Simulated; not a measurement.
# AcClO (P4/nmm): V_Cl, q = 0, part 3 of 3

Aim: the structure, spin and electronic states of V_Cl in AcClO (P4/nmm) with charge 0. The model is a cell of 48 host atoms with 1 Cl taken out.

Plane-wave PAW DFT, PBEsol and HSE06; relaxation and single points of a defect supercell.

So far. Step 3 (Single point): Under PBEsol at one point at (¼, ¼, ¼), the highest filled state is spin up, spread over 15 of 47 atoms, and the lowest empty one, 0.97 eV above it, is spin down, spread over 15 of 47 atoms.

## 4. Single point on the relaxed structure, HSE06

Level of this step: plane-wave PAW DFT, HSE06; single point of a supercell; PAW set dft+soft_1.

Exact exchange opens the gap and lessens the self-interaction that spreads bound carriers; this run is a single point, since a relaxation would cost many times more. This run also reports how far each state near the gap is spread, and the spin density at the nuclei.

File q0_M1.hyb/input.yaml:

```yaml
crystal:
  checkpoint: "../q0_M1.relax.run"
  host: checkpoint
basis:
  ecutwfc: 420
  xc_grid: 2
hamiltonian:
  xc: hse06
  pseudopotentials:
    kind: paw
    paw: { Cl: "soft_1/Cl.paw", O: "soft_1/O.paw" }
kpoints:
  mp_grid: { grid: [1, 1, 1], shift: [0.25, 0.25, 0.25] }
magnetization:
  spin_polarized: true
  initial_magnetization: 1
  spin_locking: { lock_magnetization: hard }
scf:
  occupations: { method: fixed }
  max_iter: 80
output:
  forces: true
  charged_corrections:
    epsilon: [4.22, 4.22, 4.09]
    static_epsilon: [15.22, 15.22, 10.58]
    defect_position: [0.25, 0.5, 0.315731]
  eigenvalues: true
  eigenstates: { localisation: true }
  populations: true
  efg: {}
  write_density: true
  write_potential: true
  volumetric_format: npy
checkpoint:
  read: "../q0_M1.relax.run"
  write: "../q0_M1.hyb.run"
  compress: false
  write_wavefunctions: false
  write_every: 100000
```

Run with:

```sh
$ dft run input.yaml --threads 4 --pin off --max-ram 17899MiB --backend cpu --events-out ev --progress --plain --runs-dir out
```

Numbers of over 12 decimals in the logs are rounded to 6 here.

The log of the run:

```text
[...]
Warning: kpoints.mp_grid.shift: disabling space-group detection — at a shift other than 0 and half a step a hybrid functional's run that is held to the crystal's symmetry can end above its lowest state, and by default nothing tells of it, so the full k-mesh [...]
[...]
Warning: checkpoint.read: hamiltonian.xc differs: saved pbesol, current hse06; the SCF iterates under this deck's functional from the saved state
[...]
exact exchange: scf.exx.singularity resolves to wigner_seitz, which cuts the screened interaction at the faces of the exchange supercell's Wigner-Seitz cell, so that each pair interacts once, at the shortest of its separations (the periodic images that this [...]
[...]
davidson cushion auto → on  (no smearing: the cushion is to keep the highest requested band from converging to the state above it; pin scf.eigensolver.cushion to override)
Crystal: 47 atoms, lattice volume = 997.409 Å³
[...]
atom  36  Ac V_zz =    +9.638745   η = 0.6007   by run symmetry: not_imposed
[...]
atom  46  O  V_zz =    +0.375517   η = 0.2781   by run symmetry: not_imposed
[...]
--- Band table (eV) ---
[...]
--- Löwdin populations: 47 sites ---
  site symbol       q [e]    m [muB]
     0     Ac     20.3340     0.1516
     1     Ac     20.3088     0.0029
  [... 9 atoms left out ...]
    11      O      6.4773     0.0045
    12     Ac     20.3310     0.1495
    13     Ac     20.3294     0.1675
    14     Cl      7.1594     0.0036
  [... 6 atoms left out ...]
    21      O      6.4773     0.0045
    22      O      6.4773     0.0045
    23     Ac     20.3310     0.1495
  [... 11 atoms left out ...]
    35     Ac     20.3342     0.1517
  [... 9 atoms left out ...]
    45      O      6.4773     0.0045
  [... 1 atom left out ...]
  spilling = 0.001455 (of n_electrons = 537.000000)
[key lines of the parts left out:]
Magnetization: 1.0000 μB (269.0000 up, 268.0000 down)
Free energy (F): -281969.094008 eV
Fermi energy:    12.409127 (↑ 12.409127, ↓ 8.288261) eV
```

Elapsed: 30 min, on 4 threads of Arm Neoverse V1, shared host; peak memory 9.7 GiB; 2 h of CPU time.

Under HSE06 at one point at (¼, ¼, ¼) the largest force component on this structure is 0.06 eV/Å.

Under HSE06 at one point at (¼, ¼, ¼), the highest filled state is spin up, spread over 14 of 47 atoms, and the lowest empty one, 1.47 eV above it, is spin down, spread over 15 of 47 atoms.

The largest moments in the atoms' spheres: Ac1 0.01, Ac24 0.01, Ac13 0.01, Ac36 0.01, Ac14 0.01, Cl4 0.01 μB.

Contact couplings A = (2/3) μ0 ge μB gN μN ρs / (2S h), for each element's most abundant magnetic isotope:

```csv
atom,isotope,distance from the centre (Å),contact spin density (e/Å³),A (MHz)
Ac24,227Ac,3.26,2.90,250.9
Ac13,227Ac,3.25,2.90,250.9
Ac1,227Ac,3.26,2.75,237.9
Ac36,227Ac,3.26,2.74,237.6
Ac14,227Ac,3.16,2.41,208.4
```

Spin density in the ac plane at fractional y = 0.500, through the centre, with atoms of Ac and O and Cl within 0.45 Å of it.

Ten even steps from '_' (-0.01 × 1e-2 e/Å³) to '@' (4.08 × 1e-2 e/Å³), each cell a mean:
```
________________________________________________
________________________________________________
________________________________________________
________________________________________________
________________________________________________
________________________________________________
________________________________________________
________________________________________________
________________________________________________
________________________________________________
________________________________________________
..____________________..::..__________________::
::..______......______::..______________________
____..::----==--::..____________________________
..::--++**######**==--..________________________
::==**##@@@@@@@@%%##++--..______________________
::--++##%%@@@@@@%%**==--..______________________
..::--++##%%%%##**==--..________________________
__..::--==****++==::..__________________________
______..::----::..______________________________
________________________________________________
________________________________________________
____________::__________________________________
__________..::..________________________________
```
Columns run along a (8.4 Å), rows up along c (14.1 Å). Atoms in or near the plane, at fractional coordinates: Ac at (0.25, 0.09), O at (0.00, 0.00), Ac at (0.25, 0.59), Cl at (0.25, 0.82), O at (0.00, 0.50), Ac at (0.75, 0.09), Cl at (0.75, 0.32), O at (0.50, 0.00), Ac at (0.75, 0.59), Cl at (0.75, 0.82), O at (0.50, 0.50).

## 5. Outcome

| Property | Result |
| --- | --- |
| charge | 0 |
| total moment | 1.00 μB, locked in the input |
| energy gained in the first finished relaxation of this state as set up | 0.47 eV, from the randomly displaced start |
| largest displacement from the ideal sites (PBEsol) | 0.04 Å |
| atoms nearest to the centre (PBEsol) | Ac 3.16, Ac 3.25, Ac 3.26, Ac 3.26, Ac 3.26, O 3.33, O 3.33, O 3.33, O 3.33 Å |
| highest filled state at the first k-point (PBEsol, one point at (¼, ¼, ¼)) | spin up, spread over 15 of 47 atoms |
| lowest empty state at the first k-point (PBEsol, one point at (¼, ¼, ¼)) | 0.97 eV above it, spin down, spread over 15 of 47 atoms |
| largest moment in an atom's sphere (PBEsol, one point at (¼, ¼, ¼)) | 0.01 μB on Ac13, 3.2 Å from the centre; 4 others come within a tenth of that |
| largest contact hyperfine coupling (PBEsol, one point at (¼, ¼, ¼)) | 278 MHz (227Ac, Ac13) |
| highest filled state at the first k-point (HSE06, one point at (¼, ¼, ¼)) | spin up, spread over 14 of 47 atoms |
| lowest empty state at the first k-point (HSE06, one point at (¼, ¼, ¼)) | 1.47 eV above it, spin down, spread over 15 of 47 atoms |
| largest moment in an atom's sphere (HSE06, one point at (¼, ¼, ¼)) | 0.01 μB on Ac1, 3.3 Å from the centre; 6 others come within a tenth of that |
| largest contact hyperfine coupling (HSE06, one point at (¼, ¼, ¼)) | 251 MHz (227Ac, Ac24) |

In words: At charge 0 the cell relaxes by 0.47 eV from its start (a figure that depends in part on that start) in its first finished relaxation; after the last one (PBEsol) atoms stand up to 0.04 Å from the ideal sites; at the first k-point (PBEsol, one point at (¼, ¼, ¼)) the highest filled state is spread over 15 of 47 atoms and the lowest empty one lies 0.97 eV above it. The energy fell by 0.475 eV from the randomly displaced start; against the sites as typed, Cl27 ends farthest off, by 0.04 Å, once the mean shift is taken out. Keep in mind (PBEsol results): one k-point off the zone centre stands for the whole zone; the images are only 8.4 Å apart; PBEsol makes the gap too small and tends to spread out bound carriers; spin–orbit coupling, which can matter with heavy atoms, is left out.

[Logs are printed without paths, hosts, clocks, repeated set-up lines and the standing remarks that a program may print on its own settings, such as how far it seeks lower states.]

[Hosts, paths, dates, database ids (printed as entryN), source tags and the programs' standing remarks are cut or masked in the printed files.]

[A defect's name tells the site on which it was built; relaxed atoms can leave that site.]

[For some hosts the program warned that the k-mesh of the response run may be too coarse for force constants and the static dielectric constant; such warnings are not shown here.]
